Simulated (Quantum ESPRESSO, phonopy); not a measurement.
# Be2C: free energy at 0 K against volume, fitted and tested on a withheld row

The database entry behind the starting cell differs from later determinations by our own check (0.1 to 0.3 % short, probably kX units), so it need not match the best structure at ambient conditions.

System: Be2C, 2 Be and 1 C in the cell, space group Fm-3m. From the study “Be2C (Fm-3m): phonons against volume”.

Method: DFT PBE, scalar-relativistic, plane waves, GBRV ultrasoft pseudopotentials (Quantum ESPRESSO 7.5). Settings shared by all rows: cutoff 45 Ry. The q-mesh is coarse, and the expansion can converge slowly with it. The printed pressures lie 0.14 GPa below −dE/dV of the same runs on average, in a series that spans 16 GPa: energy and stress disagree, as they do when the basis is incomplete, so the pressures are not converged.

Results; the value marked ? is withheld:

```
volume (Å³/atom)  free energy at 0 K (meV/atom)
          6.5678                           9.95
          6.6694                           4.39
           6.771                           1.09
          6.8725                              ?
          6.9741                           0.30
          7.1095                           3.66
```

Q: Fit the rows given and predict the free energy at 0 K at volume = 6.8725 Å³/atom.

**Law.** Energy against volume follows the Birch–Murnaghan form, which is a polynomial in the Eulerian strain: second order (which fixes B′ at 4), a parabola in t = (V/6.8725)^(−2/3) − 1. In symbols, E = c0 + c1 t + c2 t², with free energy at 0 K in meV/atom.

**Fit.** Least squares on 5 rows gives c0 = -0.25113, c1 = 38.2633 and c2 = 9562.68.

```
volume (Å³/atom)           t  computed    fit  computed − fit
          6.5678    0.030694      9.95  9.933           0.017
          6.6694      0.0202      4.39  4.424          -0.034
           6.771   0.0099688      1.09  1.081           0.009
          6.9741  -0.0097359      0.30  0.283           0.017
          7.1095   -0.022349      3.66  3.670          -0.010
```

The slope vanishes at t = -0.002001, so the minimum lies at V = 6.8725 × (1 + t)^(−3/2) = 6.893 Å³/atom. There B = V d²E/dV² = (4/9)(1 + t)² (d²E/dt²) / V = 197 GPa.

**Prediction.** At volume = 6.8725 Å³/atom, t = 0, so the law predicts -0.251 meV/atom. The computed value is -0.23 meV/atom, 0.021 above the prediction. The row lies between fitted rows, so this is an interpolation. The miss is about equal to the rms residual of the fit, 0.020.

Measured cost of this study's runs, whether or not they are used above (PBE, Be2C, cutoff 45 Ry), on shared hosts:

| program | run | atoms | k-mesh | supercell | hardware | runs | wall time |
| --- | --- | --- | --- | --- | --- | --- | --- |
| Quantum ESPRESSO's pw.x | SCF | 3 | 8×8×8 | – | 8 MPI ranks of Arm Neoverse V1 | 1 | 1.5 s |
| Quantum ESPRESSO's pw.x | cell relaxation | 3 | 12×12×12 | – | 8 MPI ranks of Arm Neoverse V1 | 1 | 5.4 s |
| Quantum ESPRESSO's pw.x | SCF | 3 | 12×12×12 | – | 8 MPI ranks of Arm Neoverse V1 | 6 | 2.2 to 3 s each |
| Quantum ESPRESSO's ph.x | phonons by linear response | 3 | 12×12×12 | – | 8 MPI ranks of Arm Neoverse V1 | 6 | 30 to 32 s each |
| Quantum ESPRESSO's pw.x | SCF | 24 in the unit cell | 4×4×4 | 2×2×2 | 4 MPI ranks of Arm Neoverse V1 | 7 | 82 s to 2 min each |

Each time is that of one step. Some steps read the files of earlier runs, which need not all be listed here.

[Logs are printed without paths, hosts, clocks, repeated set-up lines and the standing remarks that a program may print on its own settings, such as how far it seeks lower states.]

[Hosts, paths, dates, database ids (printed as entryN), source tags and the programs' standing remarks are cut or masked in the printed files.]

[A step with changed settings may run another functional than the one named; its input shows which.]
